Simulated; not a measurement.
## Ga_Zn (0) in a 72-atom cell of ZnO (P6_3mc)

Wanted: the geometry of Ga_Zn at charge 0 in ZnO (P6_3mc), and the states that it brings. We take a cell of 72 host atoms with 1 Zn taken out and 1 Ga put in.

Calculated with an electronic-structure code; plane-wave PAW DFT, r2SCAN; relaxation and single points of a defect supercell.

## 1. The structure

The cell holds 72 atoms: 35 Zn, 36 O and 1 Ga. Its edges and angles: a = 9.705 Å, b = 9.705 Å, c = 10.424 Å, α = 90.0°, β = 90.0°, γ = 120.0°. It derives from ZnO (space group P6_3mc). Nearest the centre at fractional (0.444, 0.556, 0.500): Ga38 at 0.00 Å, O11 at 1.97 Å, O43 at 1.97 Å, O35 at 1.97 Å, O40 at 1.98 Å, Zn9 at 3.21 Å, Zn41 at 3.21 Å, Zn13 at 3.21 Å.

Known beforehand: the electronic dielectric constant, (5.30, 5.30, 5.34), and the static one, (10.07, 10.07, 10.93), from a response run on this crystal (DFPT, PBEsol) at that run's own cell.

The cell's shortest repeat is 9.7 Å.

The run is spin-polarised, with the moment locked to 1 μB.

## 2. Geometry, r2SCAN

Random displacements of about 0.05 Å break the site symmetry at the start, so that the relaxation can reach a distorted minimum if there is one. Forces are taken at one point at (¼, ¼, ¼). The electron count is odd, so at least one spin is unpaired; this run locks the moment at 1 μB.

Input file q0_M1.relax/input.yaml:

```yaml
crystal:
  lattice:
    - [9.70468648, 0.0, 0.0]
    - [-4.85234324, 8.40450503, 0.0]
    - [0.0, 0.0, 10.424417]
  atoms:
    - { symbol: Zn, position: [0.22222222, 0.11111111, 0.25020876] }
    - { symbol: Zn, position: [0.11111111, 0.22222222, 0.00020876] }
    - { symbol: O, position: [0.22222222, 0.11111111, 0.43994624] }
    - { symbol: O, position: [0.11111111, 0.22222222, 0.18994624] }
    - { symbol: Zn, position: [0.22222222, 0.11111111, 0.75020876] }
    - { symbol: Zn, position: [0.11111111, 0.22222222, 0.50020876] }
    - { symbol: O, position: [0.22222222, 0.11111111, 0.93994624] }
    - { symbol: O, position: [0.11111111, 0.22222222, 0.68994624] }
    - { symbol: Zn, position: [0.22222222, 0.44444444, 0.25020876] }
    - { symbol: Zn, position: [0.11111111, 0.55555556, 0.00020876] }
    - { symbol: O, position: [0.22222222, 0.44444444, 0.43994624] }
    - { symbol: O, position: [0.11111111, 0.55555556, 0.18994624] }
    - { symbol: Zn, position: [0.22222222, 0.44444444, 0.75020876] }
    - { symbol: Zn, position: [0.11111111, 0.55555556, 0.50020876] }
    - { symbol: O, position: [0.22222222, 0.44444444, 0.93994624] }
    - { symbol: O, position: [0.11111111, 0.55555556, 0.68994624] }
    - { symbol: Zn, position: [0.22222222, 0.77777778, 0.25020876] }
    - { symbol: Zn, position: [0.11111111, 0.88888889, 0.00020876] }
    - { symbol: O, position: [0.22222222, 0.77777778, 0.43994624] }
    - { symbol: O, position: [0.11111111, 0.88888889, 0.18994624] }
    - { symbol: Zn, position: [0.22222222, 0.77777778, 0.75020876] }
    - { symbol: Zn, position: [0.11111111, 0.88888889, 0.50020876] }
    - { symbol: O, position: [0.22222222, 0.77777778, 0.93994624] }
    - { symbol: O, position: [0.11111111, 0.88888889, 0.68994624] }
    - { symbol: Zn, position: [0.55555556, 0.11111111, 0.25020876] }
    - { symbol: Zn, position: [0.44444444, 0.22222222, 0.00020876] }
    - { symbol: O, position: [0.55555556, 0.11111111, 0.43994624] }
    - { symbol: O, position: [0.44444444, 0.22222222, 0.18994624] }
    - { symbol: Zn, position: [0.55555556, 0.11111111, 0.75020876] }
    - { symbol: Zn, position: [0.44444444, 0.22222222, 0.50020876] }
    - { symbol: O, position: [0.55555556, 0.11111111, 0.93994624] }
    - { symbol: O, position: [0.44444444, 0.22222222, 0.68994624] }
    - { symbol: Zn, position: [0.55555556, 0.44444444, 0.25020876] }
    - { symbol: Zn, position: [0.44444444, 0.55555556, 0.00020876] }
    - { symbol: O, position: [0.55555556, 0.44444444, 0.43994624] }
    - { symbol: O, position: [0.44444444, 0.55555556, 0.18994624] }
    - { symbol: Zn, position: [0.55555556, 0.44444444, 0.75020876] }
    - { symbol: Ga, position: [0.44444444, 0.55555556, 0.50020876] }
    - { symbol: O, position: [0.55555556, 0.44444444, 0.93994624] }
    - { symbol: O, position: [0.44444444, 0.55555556, 0.68994624] }
    - { symbol: Zn, position: [0.55555556, 0.77777778, 0.25020876] }
    - { symbol: Zn, position: [0.44444444, 0.88888889, 0.00020876] }
    - { symbol: O, position: [0.55555556, 0.77777778, 0.43994624] }
    - { symbol: O, position: [0.44444444, 0.88888889, 0.18994624] }
    - { symbol: Zn, position: [0.55555556, 0.77777778, 0.75020876] }
    - { symbol: Zn, position: [0.44444444, 0.88888889, 0.50020876] }
    - { symbol: O, position: [0.55555556, 0.77777778, 0.93994624] }
    - { symbol: O, position: [0.44444444, 0.88888889, 0.68994624] }
    - { symbol: Zn, position: [0.88888889, 0.11111111, 0.25020876] }
    - { symbol: Zn, position: [0.77777778, 0.22222222, 0.00020876] }
    - { symbol: O, position: [0.88888889, 0.11111111, 0.43994624] }
    - { symbol: O, position: [0.77777778, 0.22222222, 0.18994624] }
    - { symbol: Zn, position: [0.88888889, 0.11111111, 0.75020876] }
    - { symbol: Zn, position: [0.77777778, 0.22222222, 0.50020876] }
    - { symbol: O, position: [0.88888889, 0.11111111, 0.93994624] }
    - { symbol: O, position: [0.77777778, 0.22222222, 0.68994624] }
    - { symbol: Zn, position: [0.88888889, 0.44444444, 0.25020876] }
    - { symbol: Zn, position: [0.77777778, 0.55555556, 0.00020876] }
    - { symbol: O, position: [0.88888889, 0.44444444, 0.43994624] }
    - { symbol: O, position: [0.77777778, 0.55555556, 0.18994624] }
    - { symbol: Zn, position: [0.88888889, 0.44444444, 0.75020876] }
    - { symbol: Zn, position: [0.77777778, 0.55555556, 0.50020876] }
    - { symbol: O, position: [0.88888889, 0.44444444, 0.93994624] }
    - { symbol: O, position: [0.77777778, 0.55555556, 0.68994624] }
    - { symbol: Zn, position: [0.88888889, 0.77777778, 0.25020876] }
    - { symbol: Zn, position: [0.77777778, 0.88888889, 0.00020876] }
    - { symbol: O, position: [0.88888889, 0.77777778, 0.43994624] }
    - { symbol: O, position: [0.77777778, 0.88888889, 0.18994624] }
    - { symbol: Zn, position: [0.88888889, 0.77777778, 0.75020876] }
    - { symbol: Zn, position: [0.77777778, 0.88888889, 0.50020876] }
    - { symbol: O, position: [0.88888889, 0.77777778, 0.93994624] }
    - { symbol: O, position: [0.77777778, 0.88888889, 0.68994624] }
  host:
    repeats: [3, 3, 2]
    atoms:
      - { symbol: Zn, position: [0.66666667, 0.33333333, 0.50041752] }
      - { symbol: Zn, position: [0.33333333, 0.66666667, 0.00041752] }
      - { symbol: O, position: [0.66666667, 0.33333333, 0.87989248] }
      - { symbol: O, position: [0.33333333, 0.66666667, 0.37989248] }
basis:
  ecutwfc: 500
  xc_grid: 2
hamiltonian:
  xc: r2scan
  pseudopotentials: { kind: paw, paw: { folder: soft_1 } }
kpoints:
  mp_grid: { grid: [1, 1, 1], shift: [0.25, 0.25, 0.25] }
magnetization:
  spin_polarized: true
  initial_magnetization: 1
  spin_locking: { lock_magnetization: hard }
scf:
  occupations: { method: fixed }
  max_iter: 80
output:
  forces: true
  charged_corrections:
    epsilon: [5.3, 5.3, 5.34]
    static_epsilon: [10.07, 10.07, 10.93]
    defect_position: [0.444444, 0.555556, 0.500209]
relax:
  f_tol: 0.02
  max_steps: 80
  random_displacement: { amplitude: 0.05, seed: 9672 }
checkpoint:
  write: "../q0_M1.relax.run"
  compress: false
  write_wavefunctions: true
  write_every: 100000
```

Launch:

```bash
dft run input.yaml --threads 4 --pin off --max-ram 15073MiB --backend cpu --events-out ev --progress --plain --runs-dir out
```

Numbers of over 12 decimals in the logs are rounded to 6 here.

What it wrote:

```text
[... repeated set-up lines and file paths are left out, and long positions are rounded to six places ...]
Warning: This run holds its total moment fixed (magnetization.spin_locking.lock_magnetization: hard) and mixes its density by anderson or broyden (scf.mixing.algorithm, typed or taken by auto). [...]
Engine: dft, aarch64-unknown-linux-gnu
Pseudopotentials: kind: paw
Pseudopotential: Zn, paw, valence charge 12, recommended cutoff 500 eV (meta_gga), soft_1/Zn.paw
Pseudopotential: O, paw, valence charge 6, recommended cutoff 500 eV (meta_gga), soft_1/O.paw
Pseudopotential: Ga, paw, valence charge 13, recommended cutoff 500 eV (meta_gga), soft_1/Ga.paw
Functional definition: r2SCAN
  parameter k0 = 0.174
  parameter k1 = 0.065
  parameter a1 = 4.9479
  exchange = r2scan_x(k0 = k0, k1 = k1, a1 = a1)
  correlation = r2scan_c
Crystal: 72 atoms, lattice volume = 850.248 Å³
Basis set: ecut = 500 eV, 21561 PW (Γ), exchange–correlation on 144×144×160 points (8 copies of the dense FFT grid, shifted against one another)
Bands: 397, of which v1, the nominal top of the filled ones, is band 325 counted from 1 (324 counted from 0)
Symmetry: 1 space group operations
k-points: 1
Non-local potential: Zn, projectors of the file, l = 0: 2, l = 1: 2, l = 2: 3, l = 3: 1
Non-local potential: O, projectors of the file, l = 0: 2, l = 1: 2, l = 2: 1
Non-local potential: Ga, projectors of the file, l = 0: 2, l = 1: 2, l = 2: 3, l = 3: 1
PAW form: soft (Blöchl's): semilocal exchange-correlation on the pseudo side does not see the compensation charge
PAW frozen core: Zn, regenerated for the run's functional (the file was generated under x = pbe(κ = 0.804, μ = 0.219515), c = pbe(β = 0.066725))
PAW frozen core: O, regenerated for the run's functional (the file was generated under x = pbe(κ = 0.804, μ = 0.219515), c = pbe(β = 0.066725))
PAW frozen core: Ga, regenerated for the run's functional (the file was generated under x = pbe(κ = 0.804, μ = 0.219515), c = pbe(β = 0.066725))
PAW one-centre angular grid: Zn, 590 points (default); XC on 160 Gauss nodes
PAW one-centre angular grid: O, 302 points (default); XC on 160 Gauss nodes
PAW one-centre angular grid: Ga, 590 points (default); XC on 160 Gauss nodes
Initial density: superposition of atomic densities (chi_scale 0.1, normalization cell, long waves kept (reshape's long-wave potential 0.10 eV rms))
Starting moments: Σ|m| = 1 μB on 72 of 72 sites
Initial wavefunctions: pseudopotential atomic-orbital guess
Functional: x = r2scan, c = r2scan; τ floored in thin density (d = 2e-4 eV/Å³)
SCF iter   1: F=—  HF=-140699.083791 eV  |F-HF|=—  |Δ(HF+E_count)|=         —  Δρ=6.31e-2 (↑6.06e-2 ↓6.31e-2)  dr2=6.87e1  dr2_τ=3.90e-1  dr2_m=1.46e-2  M=1.000 μB ∫|m|=1.003 μB  β_m=1.20  ethr=3.10e-3  ⟨swp⟩=4.0  Hψ=2896  notcnv=0  defer=140
preconditioner: auto → Resta (q_TF=auto, 2.608 Å⁻¹)  ε∞=5.7  [insulator: Δε(μ)=0.854 eV  Ē_g=15.037 eV  n_scr=242 (ndim 8)  ℏωp=32.4 eV  f_vac=0.000  ε∞_Penn≈5.7]
spin=Collinear: Resta preconditioning applied to the charge; magnetization (m = ρ↑ − ρ↓) channel mixes plain (no charge-response kernel on spin).
SCF iter   2: F=—  HF=-140684.043624 eV  |F-HF|=—  |Δ(HF+E_count)|=    1.50e1  Δρ=3.31e-2 (↑3.31e-2 ↓3.29e-2)  dr2=2.23e1  dr2_τ=8.62e-2  dr2_m=2.78e-4  M=1.000 μB ∫|m|=1.028 μB  β_m=1.20  ethr=3.10e-3  ⟨swp⟩=2.0  Hψ=1442  notcnv=0  defer=138  κ⁻¹=1.0e0(r=1)
SCF iter   3: F=—  HF=-140681.315582 eV  |F-HF|=—  |Δ(HF+E_count)|=    2.73e0  Δρ=8.86e-3 (↑8.75e-3 ↓8.86e-3)  dr2=2.54e0  dr2_τ=1.42e-2  dr2_m=6.91e-4  M=1.000 μB ∫|m|=1.048 μB  β_m=1.20  ethr=3.10e-3  ⟨swp⟩=2.5  Hψ=1342  notcnv=0  defer=138  κ⁻¹=1.5e-2(r=2)
SCF iter   4: F=—  HF=-140680.857131 eV  |F-HF|=—  |Δ(HF+E_count)|=   4.58e-1  Δρ=4.30e-3 (↑4.19e-3 ↓4.30e-3)  dr2=4.47e-1  dr2_τ=6.32e-3  dr2_m=6.13e-4  M=1.000 μB ∫|m|=1.061 μB  β_m=1.20  ethr=3.91e-4  ⟨swp⟩=2.0  Hψ=1439  notcnv=0  defer=141  κ⁻¹=7.8e-3(r=3)
SCF iter   5: F=—  HF=-140681.187674 eV  |F-HF|=—  |Δ(HF+E_count)|=   3.31e-1  Δρ=3.66e-3 (↑3.66e-3 ↓3.62e-3)  dr2=1.89e-1  dr2_τ=1.48e-3  dr2_m=1.98e-5  M=1.000 μB ∫|m|=1.065 μB  β_m=1.20  ethr=6.89e-5  ⟨swp⟩=2.0  Hψ=1231  notcnv=0  defer=141  κ⁻¹=6.6e-4(r=4)
SCF iter   6: F=—  HF=-140681.272272 eV  |F-HF|=—  |Δ(HF+E_count)|=   8.46e-2  Δρ=8.20e-4 (↑6.62e-4 ↓8.20e-4)  dr2=1.64e-2  dr2_τ=1.62e-4  dr2_m=1.60e-4  M=1.000 μB ∫|m|=1.063 μB  β_m=1.20  ethr=2.91e-5  ⟨swp⟩=3.0  Hψ=1244  notcnv=0  defer=141  κ⁻¹=1.2e-4(r=5)
SCF iter   7: F=—  HF=-140681.265735 eV  |F-HF|=—  |Δ(HF+E_count)|=   6.54e-3  Δρ=5.36e-4 (↑5.36e-4 ↓5.01e-4)  dr2=5.26e-3  dr2_τ=4.36e-5  dr2_m=1.76e-5  M=1.000 μB ∫|m|=1.063 μB  β_m=1.20  ethr=2.52e-6  ⟨swp⟩=2.5  Hψ=1295  notcnv=0  defer=141  κ⁻¹=5.0e-5(r=6)
SCF iter   8: F=—  HF=-140681.266142 eV  |F-HF|=—  |Δ(HF+E_count)|=   4.07e-4  Δρ=3.62e-4 (↑3.62e-4 ↓3.28e-4)  dr2=1.11e-3  dr2_τ=1.14e-5  dr2_m=6.18e-6  M=1.000 μB ∫|m|=1.063 μB  β_m=1.20  ethr=8.10e-7  ⟨swp⟩=2.0  Hψ=1365  notcnv=0  defer=141  κ⁻¹=1.1e-5(r=7)
SCF iter   9: F=—  HF=-140681.272505 eV  |F-HF|=—  |Δ(HF+E_count)|=   6.36e-3  Δρ=3.00e-4 (↑2.86e-4 ↓3.00e-4)  dr2=1.12e-3  dr2_τ=4.26e-6  dr2_m=4.92e-7  M=1.000 μB ∫|m|=1.063 μB  β_m=1.20  ethr=1.70e-7  ⟨swp⟩=2.0  Hψ=1236  notcnv=0  defer=141  κ⁻¹=3.3e-6(r=8)
[...]
relax step   2: F+E_penalty+E_count = -140682.02293455 eV  Δ(F+E_penalty+E_count) = -7.498e-1 eV  max|allowed force component| = 1.066e0 eV/Å  Δτ_max = 0.0511 Å  (7 SCF iters, dr2 threshold 1.00e-4 eV, accepted)
relax step   3: F+E_penalty+E_count = -140682.52293815 eV  Δ(F+E_penalty+E_count) = -5.000e-1 eV  max|allowed force component| = 3.459e-1 eV/Å  Δτ_max = 0.0923 Å  (8 SCF iters, dr2 threshold 7.10e-5 eV, accepted)
relax step   4: F+E_penalty+E_count = -140682.53629837 eV  Δ(F+E_penalty+E_count) = -1.336e-2 eV  max|allowed force component| = 3.197e-2 eV/Å  Δτ_max = 0.0173 Å  (6 SCF iters, dr2 threshold 1.26e-5 eV, accepted)
[...]
relax step   5: F+E_penalty+E_count = -140682.53645609 eV  Δ(F+E_penalty+E_count) = -1.577e-4 eV  max|allowed force component| = 7.801e-3 eV/Å  Δτ_max = 0.0037 Å  (7 SCF iters, accepted)
NSCF: frozen V_eff on 1 k-points
the band table was solved once a step of the walk had ended and its energy, with any forces and stress, was formed, with the checks that follow a solve (3081 applications of the Hamiltonian). They found nothing against the state; [...]
iter 1 solved again at ethr=2.77e-12 eV; its pass at ethr=3.10e-3 eV (dr2=1.80e-8 eV) is discarded
SCF iter   1: F=—  HF=-140682.536456 eV  |F-HF|=—  |Δ(HF+E_count)|=         —  Δρ=1.01e-6 (↑9.35e-7 ↓1.01e-6)  dr2=1.78e-8  dr2_τ=1.50e-10  dr2_m=2.74e-10  M=1.000 μB ∫|m|=1.048 μB  β_m=1.20  ethr=2.77e-12  ⟨swp⟩=3.0  Hψ=2855  notcnv=0
SCF iter   2: F=-140682.536456 eV  HF=-140682.536456 eV  |F-HF|=1.70e-8  |Δ(HF+E_count)|=   1.63e-8  Δρ=7.63e-7 (↑7.63e-7 ↓7.44e-7)  dr2=1.13e-8  dr2_τ=5.17e-11  dr2_m=1.48e-11  M=1.000 μB ∫|m|=1.048 μB  ethr=2.74e-12  ⟨swp⟩=3.0  Hψ=1459  notcnv=0
SCF 6 converged in 2 iterations: F = -140682.536456 eV  dr2 = 1.13e-8
NSCF: frozen V_eff on 1 k-points
the band table was solved once a step of the walk had ended and its energy, with any forces and stress, was formed, with the checks that follow a solve (2244 applications of the Hamiltonian). They found nothing against the state; [...]
SCF converged after 2 iterations
Stability not checked: this state was not tested for a lower state beside it, because the mixer in use, unlike msr1, does not test its closes by its own steps (another_mixer; see scf.mixing.algorithm and scf.lower_state_search)
Magnetization: 1.0000 μB (325.0000 up, 324.0000 down)
Absolute magnetization: 1.0575 μB (∫|ρ↑−ρ↓|, with the PAW one-centre terms)
Spin contamination: 0.0002 ħ² per cell (⟨S²⟩ above its minimum at these occupations)
Per-site moments (μB) at R_I (Å): [(0.00159531, 0.809966), (0.00167681, 0.811747), (0.011392, 0.808822), [... 69 left out ...]
Free energy (F): -140682.536456 eV
Harris-Foulkes:  -140682.536456 eV  (|F-HF|=1.70e-8)
Internal energy: -140682.536456 eV  (E = F + TS)
E sigma→0 (E₀):  -140682.536456 eV
Fermi energy:    9.468529 (↑ 9.468529, ↓ 6.753377) eV
--- Per-component energies (eV) ---
  E_band       = 787.490693
  E_kinetic    = 11306.709166
  E_local      = -79420.249171  (includes V_loc(G=0)·N_el)
  E_nonlocal   = 30893.207730
  E_hartree    = 30317.562265
  E_xc         = -5032.852960
  E_vxc        = -5492.776946  (∫ρ·V_xc dr)
  E_paw        = -75099.501828  (= ΣΔE_a)
  E_vpaw       = -17458.017112  (= ΣTr[D̂ρ^β])
  E_aug_tail   = 0.011901  (compensation charges beyond the density's cutoff)
  E_vtau       = 323.481042  (kinetic-family band-sum trace: ∫τ·v_τ [+ j·A + Jᵃ·Aᵃ] dr)
  E_ewald      = -53639.229024
  E_core_change = -8.194536  (= ΣΔE_core)
  E_smearing   = -0.000000  (= −TS)
  E_closure    = 0.000000  (closes the sum)
  Σ components = -140682.536456   (vs F -140682.536456, Δ=0.00e0)
--- Forces (eV/Å), atoms counted from 1 ---
  atom   1  Zn    -0.00019396    -0.00024545     0.00135902
  atom   2  Zn    -0.00089515    -0.00004495     0.00017381
  [... 6 atoms left out ...]
  atom   9  Zn     0.00010365     0.00001709    -0.00084718
  [... 1 atom left out ...]
  atom  11  O      0.00084151    -0.00013045     0.00062818
  [... 1 atom left out ...]
  atom  13  Zn    -0.00121757    -0.00126715     0.00076877
  [... 19 atoms left out ...]
  atom  33  Zn    -0.00009210     0.00066235     0.00042089
  [... 1 atom left out ...]
  atom  35  O     -0.00028323     0.00011272    -0.00226441
  [... 2 atoms left out ...]
  atom  38  Ga     0.00144631    -0.00101743     0.00782139
  [... 1 atom left out ...]
  atom  40  O     -0.00165752     0.00038590     0.00000742
  atom  41  Zn     0.00036436    -0.00050120     0.00038321
  [... 1 atom left out ...]
  atom  43  O     -0.00004716     0.00084339     0.00013252
  [... 1 atom left out ...]
  atom  45  Zn     0.00023761     0.00160892     0.00085501
  [... 27 atoms left out ...]
  max |Σ_I F_I| component: 9.13e-3 eV/Å
--- Band table (eV) ---
  k-point 0 ↑: bands = ["-12.5547", "-12.2308", "-12.2091", "-12.1851", [... 389 left out ...] "17.6771", "17.7407", "17.8351", "17.8632"]
  k-point 0 ↓: bands = ["-12.5282", "-12.2051", "-12.1836", "-12.1607", [... 389 left out ...] "17.7101", "17.7764", "17.8642", "17.8942"]
--- Relaxed structure (5 steps of the walk, 5 accepted, 0 SCFs on fresh bases) ---
  F+E_penalty+E_count = -140682.53645609 eV   max|allowed force component| = 7.801e-3 eV/Å
  atoms:
    - { symbol: Zn, position: [0.222437, 0.110786, 0.249407] }
    - { symbol: Zn, position: [0.111471, 0.222422, 0.000345] }
    [... 6 atoms left out ...]
    - { symbol: Zn, position: [0.222218, 0.444469, 0.247854] }
    [... 1 atom left out ...]
    - { symbol: O, position: [0.233879, 0.450250, 0.443174] }
    [... 1 atom left out ...]
    - { symbol: Zn, position: [0.220153, 0.443412, 0.751212] }
    [... 19 atoms left out ...]
    - { symbol: Zn, position: [0.556331, 0.444368, 0.247892] }
    [... 1 atom left out ...]
    - { symbol: O, position: [0.550470, 0.450158, 0.443205] }
    [... 2 atoms left out ...]
    - { symbol: Ga, position: [0.444900, 0.555776, 0.500262] }
    [... 1 atom left out ...]
    - { symbol: O, position: [0.444770, 0.555872, 0.680167] }
    - { symbol: Zn, position: [0.556311, 0.778628, 0.247888] }
    [... 1 atom left out ...]
    - { symbol: O, position: [0.550427, 0.766827, 0.443177] }
    [... 1 atom left out ...]
    - { symbol: Zn, position: [0.557233, 0.780536, 0.751215] }
    [... 27 atoms left out ...]
```

The job ended after 5.7 min (4 threads of Arm Neoverse V2, shared host; peak memory 5.1 GiB; 23 min of CPU time).

Relaxation path:

```
step  energy less that of the first step (eV)  largest force component (eV/Å)
   1                                   0.0000                          1.5563
   2                                  -0.7498                          1.0660
   3                                  -1.2498                          0.3459
   4                                  -1.2632                          0.0320
   5                                  -1.2633                          0.0078
```

The atoms that moved most (Å, from the sites as typed, ahead of the random displacement, the mean shift of all atoms taken out):

```csv
atom,dx,dy,dz,length
O40,-0.001,0.000,-0.102,0.102
O11,0.082,0.047,0.034,0.100
O43,0.001,-0.094,0.034,0.100
O35,-0.080,0.046,0.034,0.098
Zn33,0.005,-0.003,-0.024,0.025
Zn9,-0.003,-0.002,-0.025,0.025
Zn41,0.001,0.005,-0.024,0.025
Zn37,0.019,-0.012,0.011,0.025
```

The largest force component ends at 0.0078 eV/Å, within the tolerance of 0.02 eV/Å. The energy fell by 1.26 eV, counted from the randomly displaced start.

Neighbours of Ga38 at the end:

| atom | distance (Å) |
| --- | --- |
| O11 | 1.871 |
| O43 | 1.871 |
| O35 | 1.872 |
| O40 | 1.875 |
| O36 | 3.218 |
| Zn13 | 3.227 |
| Zn45 | 3.227 |
| Zn37 | 3.227 |
| Zn9 | 3.229 |
| Zn33 | 3.229 |
| Zn41 | 3.229 |
| Zn62 | 3.255 |
| Zn30 | 3.255 |
| Zn6 | 3.255 |
| Zn70 | 3.255 |
| Zn14 | 3.256 |

[end of part 1 of 2]

[Logs are printed without paths, hosts, clocks, repeated set-up lines and the standing remarks that a program may print on its own settings, such as how far it seeks lower states.]

[Hosts, paths, dates, database ids (printed as entryN), source tags and the programs' standing remarks are cut or masked in the printed files.]

[A defect's name tells the site on which it was built; relaxed atoms can leave that site.]

[For some hosts the program warned that the k-mesh of the response run may be too coarse for force constants and the static dielectric constant; such warnings are not shown here.]
